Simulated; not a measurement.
# HSE06 against PBE: Kohn-Sham gap in amorphous ZrO2

Calculated with an electronic-structure code: Kohn-Sham DFT, HSE06, PAW (set soft_2), plane waves; cutoff 420 eV, Γ point, fermi-dirac smearing of 0.025 eV. The atoms of each member were relaxed first with PBE on the 1×1×1 mesh. First member, as built: 84 atoms (28 Zr, 56 O) placed at random at 4.47 g/cm³, melted at 5000 K for 10 ps at fixed volume with the Morse and Coulomb pair potential with partial charges (Pedone, Malavasi, Menziani, Cormack and Segre, J. Phys. Chem. B 110, 11780 (2006)). Quenched from 5000 K to 300 K at 50 K/ps and fixed volume, held 5 ps, then minimised at fixed cell. Last member, as built: 84 atoms (28 Zr, 56 O) placed at random at 5.36 g/cm³, melted at 5000 K for 10 ps at fixed volume with the Morse and Coulomb pair potential with partial charges (Pedone, Malavasi, Menziani, Cormack and Segre, J. Phys. Chem. B 110, 11780 (2006)). Quenched from 5000 K to 300 K at 50 K/ps and fixed volume, held 5 ps, then minimised at fixed cell. Each member is solved with PBE and with HSE06 on the same k-mesh and geometry; rows are sorted by gap, not by place in the series. The gap is that between the highest filled and the lowest empty Kohn-Sham level on the run's k-points.

| gap with PBE (eV) | gap with HSE06 (eV) | density (g/cm³) | formula |
| --- | --- | --- | --- |
| 3.427 | 4.924 | 5.356 | Zr28O56 |
| 3.438 | 4.918 | 4.888 | Zr28O56 |
| 3.530 | ? | ? | ? |
| 3.576 | 5.088 | 5.044 | Zr28O56 |
| 3.670 | 5.188 | 4.68 | Zr28O56 |
| 3.741 | 5.258 | 4.472 | Zr28O56 |

**Question.** Fit a straight line to the rows given and interpolate to the withheld row.

**Working.**

Take u as the gap with PBE and v as that with HSE06.

| u (eV) | v (eV) |
| --- | --- |
| 3.427 | 4.9237 |
| 3.4378 | 4.9184 |
| 3.576 | 5.0875 |
| 3.6704 | 5.1884 |
| 3.7411 | 5.2579 |

With n = 5: mean u = 3.57046, mean v = 5.07518, Σ(u − ū)² = 0.077316, Σ(u − ū)(v − v̄) = 0.085093. Slope b = 0.085093 / 0.077316 = 1.1006; intercept a = v̄ − b ū = 1.1456.

At u = 3.530, v = a + b u.

Prediction at 3.530: 5.031 eV. The run gave 5.090 eV, so the fit is low by 0.059 eV (1.2 % of the value).

The slope is 1.10; over all rows the hybrid's shift lies between 1.48 and 1.56 eV. Among the rows given, the largest miss of the fit is at 3.438, by 0.011 eV (3.2 % of the range of the table).

Limits: One quenched sample a member. The mesh needn't hold the band edges. In these disordered cells defect or tail levels can set the gap, so it needn't be a band gap.

Wall times in the study that this comes from, which may hold more runs than are used here (ZrO2, 84 atoms), on shared hosts:

| run | level | k-mesh | cutoff | hardware | runs | wall time |
| --- | --- | --- | --- | --- | --- | --- |
| SCF | PBE | 1×1×1 | 420 eV | 4 threads of Arm Neoverse V1 | 2 | 16 to 22 s each |
| relaxation of atoms | PBE | 1×1×1 | 420 eV | 4 threads of Arm Neoverse V1 | 2 | 2.3 to 2.4 min each |
| SCF and DOS | PBE | 1×1×1 to 2×2×2 | 420 eV | 4 threads of Arm Neoverse V1 | 4 | 23 s to 4.3 min each |
| SCF and DOS | HSE06 | 1×1×1 | 420 eV | 4 threads of Arm Neoverse V1 | 2 | 6.4 to 7.4 min each |
| SCF and DOS | r2SCAN | 1×1×1 | 500 eV | 4 threads of Arm Neoverse V1 | 2 | 55 to 69 s each |
| SCF and DOS | PBEsol | 1×1×1 | 420 eV | 4 threads of Arm Neoverse V1 | 2 | 24 to 30 s each |
| SCF | PBE | 1×1×1 | 420 eV | 4 threads of Arm Neoverse V2 | 1 | 13 s |
| relaxation of atoms | PBE | 1×1×1 | 420 eV | 4 threads of Arm Neoverse V2 | 1 | 1.7 min |
| SCF and DOS | PBE | 1×1×1 to 2×2×2 | 420 eV | 4 threads of Arm Neoverse V2 | 2 | 19 s to 2.8 min each |
| SCF and DOS | HSE06 | 1×1×1 | 420 eV | 4 threads of Arm Neoverse V2 | 1 | 4.9 min |
| SCF and DOS | r2SCAN | 1×1×1 | 500 eV | 4 threads of Arm Neoverse V2 | 1 | 41 s |
| SCF and DOS | PBEsol | 1×1×1 | 420 eV | 4 threads of Arm Neoverse V2 | 1 | 19 s |
| SCF | PBE | 1×1×1 | 420 eV | 4 threads of AMD EPYC 9R14 (Zen 4) | 1 | 8 s |
| relaxation of atoms | PBE | 1×1×1 | 420 eV | 4 threads of AMD EPYC 9R14 (Zen 4) | 1 | 55 s |
| SCF and DOS | PBE | 1×1×1 to 2×2×2 | 420 eV | 4 threads of AMD EPYC 9R14 (Zen 4) | 2 | 12 s to 1.7 min each |
| SCF and DOS | HSE06 | 1×1×1 | 420 eV | 4 threads of AMD EPYC 9R14 (Zen 4) | 1 | 3.1 min |
| SCF and DOS | r2SCAN | 1×1×1 | 500 eV | 4 threads of AMD EPYC 9R14 (Zen 4) | 1 | 24 s |
| SCF and DOS | PBEsol | 1×1×1 | 420 eV | 4 threads of AMD EPYC 9R14 (Zen 4) | 1 | 11 s |
| SCF | PBE | 1×1×1 | 420 eV | 4 threads of Intel Xeon Platinum 8488C (Sapphire Rapids) | 1 | 8.9 s |
| relaxation of atoms | PBE | 1×1×1 | 420 eV | 4 threads of Intel Xeon Platinum 8488C (Sapphire Rapids) | 1 | 57 s |
| SCF and DOS | PBE | 1×1×1 to 2×2×2 | 420 eV | 4 threads of Intel Xeon Platinum 8488C (Sapphire Rapids) | 2 | 12 s to 1.7 min each |
| SCF and DOS | HSE06 | 1×1×1 | 420 eV | 4 threads of Intel Xeon Platinum 8488C (Sapphire Rapids) | 1 | 3.5 min |
| SCF and DOS | r2SCAN | 1×1×1 | 500 eV | 4 threads of Intel Xeon Platinum 8488C (Sapphire Rapids) | 1 | 29 s |
| SCF and DOS | PBEsol | 1×1×1 | 420 eV | 4 threads of Intel Xeon Platinum 8488C (Sapphire Rapids) | 1 | 13 s |
| SCF | PBE | 1×1×1 | 420 eV | 4 threads of Intel Xeon at 2.60GHz (Ice Lake) | 1 | 9.6 s |
| relaxation of atoms | PBE | 1×1×1 | 420 eV | 4 threads of Intel Xeon at 2.60GHz (Ice Lake) | 1 | 1.8 min |
| SCF and DOS | PBE | 1×1×1 to 2×2×2 | 420 eV | 4 threads of Intel Xeon at 2.60GHz (Ice Lake) | 2 | 13 s to 2.2 min each |
| SCF and DOS | HSE06 | 1×1×1 | 420 eV | 4 threads of Intel Xeon at 2.60GHz (Ice Lake) | 1 | 4 min |
| SCF and DOS | r2SCAN | 1×1×1 | 500 eV | 4 threads of Intel Xeon at 2.60GHz (Ice Lake) | 1 | 34 s |
| SCF and DOS | PBEsol | 1×1×1 | 420 eV | 4 threads of Intel Xeon at 2.60GHz (Ice Lake) | 1 | 14 s |

[Hosts, paths, dates, database ids (printed as entryN), source tags and the programs' standing remarks are cut or masked in the printed files.]
